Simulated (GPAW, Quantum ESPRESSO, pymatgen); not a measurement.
# How much do settings and programs move the PBE cell of TePb (Altaite)?, part 2 of 2

The experiment: a structure determination of TePb (Altaite) (doi:10.1107/S0108270187091509, 1987; from the Crystallography Open Database) gives coordinates of symmetry Fm-3m and, in the standard setting, a = 6.4541 Å, at 298 K. Of 2 other database entries left by a screen for date, conditions and known doubts (one for each paper, copies merged, outliers from papers on other subjects dropped), 2 agree within 0.3 % on the edges; their volumes differ by +0.4 to +0.9 %. An edge of 6.4595 Å at 300 K is reported in pmc:6888120. The calculations give a static lattice, without the thermal and zero-point expansion that the measured cell holds, so a cell somewhat smaller than measured can be the better one. Before PBE is judged against this, how far do numerical settings and the program move its result?

Plane-wave DFT relaxations.

So far. Step 3 (PBE, cutoff 735 eV): PBE, cutoff 735 eV: volume error +5.1 %, against +5.1 % for PBE; the edges move by 0.01 % at most. Step 4 (PBE, k-mesh 7×7×7): PBE, k-mesh 7×7×7: volume error +5.1 %, against +5.1 % for PBE; the edges move by 0.01 % at most.

### Step 5. PBE, cutoff 408 eV

Level of this step: DFT, PBE, plane waves, GBRV 1.5 ultrasoft potentials, scalar-relativistic, no spin, cell and ions relaxed at zero pressure, no thermal or zero-point expansion (Quantum ESPRESSO).

This run takes the base input with another plane-wave cutoff, for wavefunctions and density alike. Stress converges more slowly with the basis than energy does, so cells feel a low cutoff first.

The input, pw.in:

```
&control
  calculation = 'vc-relax'
  pseudo_dir = './'
  outdir = './tmp'
  disk_io = 'none'
  tstress = .true.
  tprnfor = .true.
  forc_conv_thr = 3.89e-04
  etot_conv_thr = 1.0e-4
  nstep = 60
/
&system
  ibrav = 0
  nat = 2
  ntyp = 2
  ecutwfc = 30
  ecutrho = 180
  occupations = 'smearing'
  smearing = 'fd'
  degauss = 0.00367
/
&electrons
  conv_thr = 1.0e-08
  mixing_beta = 0.4
  electron_maxstep = 120
/
&ions
/
&cell
  press_conv_thr = 0.15
/
ATOMIC_SPECIES
  Te 127.600 te_pbe_v1.uspp.F.UPF
  Pb 207.200 pb_pbe_v1.uspp.F.UPF
CELL_PARAMETERS angstrom
  0.00000000 3.22705000 3.22705000
  3.22705000 0.00000000 3.22705000
  3.22705000 3.22705000 0.00000000
ATOMIC_POSITIONS crystal
  Te 0.50000000 0.50000000 0.50000000
  Pb 0.00000000 0.00000000 0.00000000
K_POINTS automatic
  9 9 9 0 0 0
```

Started as:

```
> OMP_NUM_THREADS=1 mpirun -n 4 pw.x -nk 4 -in pw.in > pw.x.log
```

Log:

```text
[banner, memory and clock lines left out]
Program PWSCF v.7.5 starts

          URL

     Message from routine setup:
     using ibrav=0 with symmetry is DISCOURAGED, use correct ibrav instead

     G-vector sticks info

     bravais-lattice index     =            0
     lattice parameter (alat)  =       8.6242  a.u.
     unit-cell volume          =     453.5693 (a.u.)^3
     number of atoms/cell      =            2
[...]
Computing stress (Cartesian axis) and pressure

     negative rho (up, down):  1.699E-02 0.000E+00
          total   stress  (Ry/bohr**3)                   (kbar)     P=       -0.54
[...]
0.00000000  -0.00000365   0.00000000            0.00       -0.54        0.00
   0.00000000   0.00000000  -0.00000365            0.00        0.00       -0.54

     Message from routine punch:
     Nothing written, as per user request (disk_io='none')

     [... timings left out ...]
[key lines of the parts left out:]
!    total energy              =    -190.71618355 Ry
the Fermi energy is     7.2167 ev
convergence has been achieved in   9 iterations
```

Elapsed: 14 s, on 4 MPI ranks of Arm Neoverse V2, shared host; peak memory 0.3 GiB.

Conventional cell: a = 6.5652 Å (+1.72 %); volume 35.372 Å³ an atom.

PBE, cutoff 408 eV: volume error +5.3 %, against +5.1 % for PBE; the edges move by 0.04 % at most.

### Step 6. PBE, k-mesh 12×12×12

This run takes the base input with another k-mesh, to see whether the cell has converged in Brillouin-zone sampling.

Edit pw.in of step 5 so:

```diff
@@ -15,4 +15,4 @@
   ntyp = 2
-  ecutwfc = 30
-  ecutrho = 180
+  ecutwfc = 40
+  ecutrho = 240
   occupations = 'smearing'
@@ -42,2 +42,2 @@
 K_POINTS automatic
-  9 9 9 0 0 0
+  12 12 12 0 0 0
```

Log:

```text
[banner, memory and clock lines left out]
Program PWSCF v.7.5 starts

          URL

     Message from routine setup:
     using ibrav=0 with symmetry is DISCOURAGED, use correct ibrav instead

     G-vector sticks info

     bravais-lattice index     =            0
     lattice parameter (alat)  =       8.6242  a.u.
     unit-cell volume          =     453.5693 (a.u.)^3
     number of atoms/cell      =            2
[...]
Computing stress (Cartesian axis) and pressure

     negative rho (up, down):  1.605E-02 0.000E+00
          total   stress  (Ry/bohr**3)                   (kbar)     P=       -0.09
[...]
-0.00000000  -0.00000059  -0.00000000           -0.00       -0.09       -0.00
  -0.00000000  -0.00000000  -0.00000059           -0.00       -0.00       -0.09

     Message from routine punch:
     Nothing written, as per user request (disk_io='none')

     [... timings left out ...]
[key lines of the parts left out:]
!    total energy              =    -190.71646723 Ry
the Fermi energy is     7.2172 ev
convergence has been achieved in   9 iterations
```

Elapsed: 48 s, on 4 MPI ranks; peak memory 0.37 GiB.

Conventional cell: a = 6.5629 Å (+1.69 %); volume 35.334 Å³ an atom.

PBE, k-mesh 12×12×12: volume error +5.1 %, against +5.1 % for PBE; the edges move by 0.00 % at most.

### Step 7. PBE (GPAW)

Another program, GPAW, with other potentials tests how much of the PBE result belongs to the implementation.

The input, run.py:

```python
from ase import Atoms
from ase.constraints import FixSymmetry
from ase.filters import FrechetCellFilter
from ase.optimize import BFGS
from ase.parallel import parprint
from gpaw import GPAW, PW, FermiDirac

atoms = Atoms(["Te", "Pb"],
              cell=[[0.0, 3.22705, 3.22705], [3.22705, 0.0, 3.22705], [3.22705, 3.22705, 0.0]],
              scaled_positions=[[0.5, 0.5, 0.5], [0.0, 0.0, 0.0]],
              pbc=True)
atoms.calc = GPAW(mode=PW(700), xc="PBE", kpts={"size": (9, 9, 9), "gamma": True},
                  occupations=FermiDirac(0.05), convergence={"density": 1e-6}, maxiter=150, txt="gpaw.txt")
atoms.set_constraint(FixSymmetry(atoms))
opt = BFGS(FrechetCellFilter(atoms), trajectory="relax.traj")
done = opt.run(fmax=0.01, steps=60)
parprint("converged:", done)
parprint("cell:", atoms.cell.cellpar().round(5))
parprint("pressure (GPa): %.3f" % (-atoms.get_stress()[:3].mean() * 160.21766))
```

Started as:

```
> OMP_NUM_THREADS=1 mpirun -n 4 gpaw python run.py > run.log
```

Log:

```text
Step     Time          Energy          fmax
BFGS:    0 --:--:--       -7.797994        0.423056
BFGS:    1 --:--:--       -7.804893        0.337372
BFGS:    2 --:--:--       -7.817392        0.018001
BFGS:    3 --:--:--       -7.817431        0.000841
converged: True
cell: [ 4.63545  4.63545  4.63545 60.      60.      60.     ]
pressure (GPa): 0.004
```

Conventional cell: a = 6.5555 Å (+1.57 %); volume 35.215 Å³ an atom.

PBE (GPAW): volume error +4.8 %, against +5.1 % for PBE; the edges move by 0.11 % at most.

### Step 8. Side by side

```csv
run,Δa (%),ΔV (%),wall time
PBE,+1.68,+5.1,27 s
"PBE, cutoff 735 eV",+1.67,+5.1,50 s
"PBE, k-mesh 7×7×7",+1.68,+5.1,18 s
"PBE, cutoff 408 eV",+1.72,+5.3,14 s
"PBE, k-mesh 12×12×12",+1.69,+5.1,48 s
PBE (GPAW),+1.57,+4.8,-
```

Quantum ESPRESSO times are on 4 MPI ranks of Arm Neoverse V2, shared host.

### Step 9. Summary of results

| Property | Result |
| --- | --- |
| measured volume | 33.606 Å³ an atom |
| PBE, base settings | 35.332 Å³ an atom (+5.1 %) |
| range over the runs of the table | +4.8 to +5.3 % |

Among the runs of the table, settings and programs move the PBE volume by 0.3 points at most (PBE (GPAW)) and single edges by 0.11 %, against a volume error of +5.1 % in the base run. A denser mesh and a higher cutoff move no edge by more than 0.02 %. Across programs and their potentials the volume differs by -0.3 points (PBE (GPAW)); their own cutoffs and meshes weren't tested, so this compares set-ups and not programs. Thermal and zero-point motion add to the measured volume, from a few tenths of a percent in stiff or open networks to a few percent in soft salts, soft metals and crystals of the lightest elements. A static lattice lacks it, so the fair target lies below the measured volume, by an amount that wasn't calculated. The other entries differ from the reference by up to 0.9 % in volume. No run shown here has spin-orbit coupling, which can matter for elements this heavy. The series held 12 more runs that this account leaves out, of which 2 used unsound settings on purpose. Their results may lie outside the ranges given here.

[Logs are printed without paths, hosts, clocks, repeated set-up lines and the standing remarks that a program may print on its own settings, such as how far it seeks lower states.]

[Hosts, paths, dates, database ids (printed as entryN), source tags and the programs' standing remarks are cut or masked in the printed files.]

[Quantum ESPRESSO's closing line is left out.]
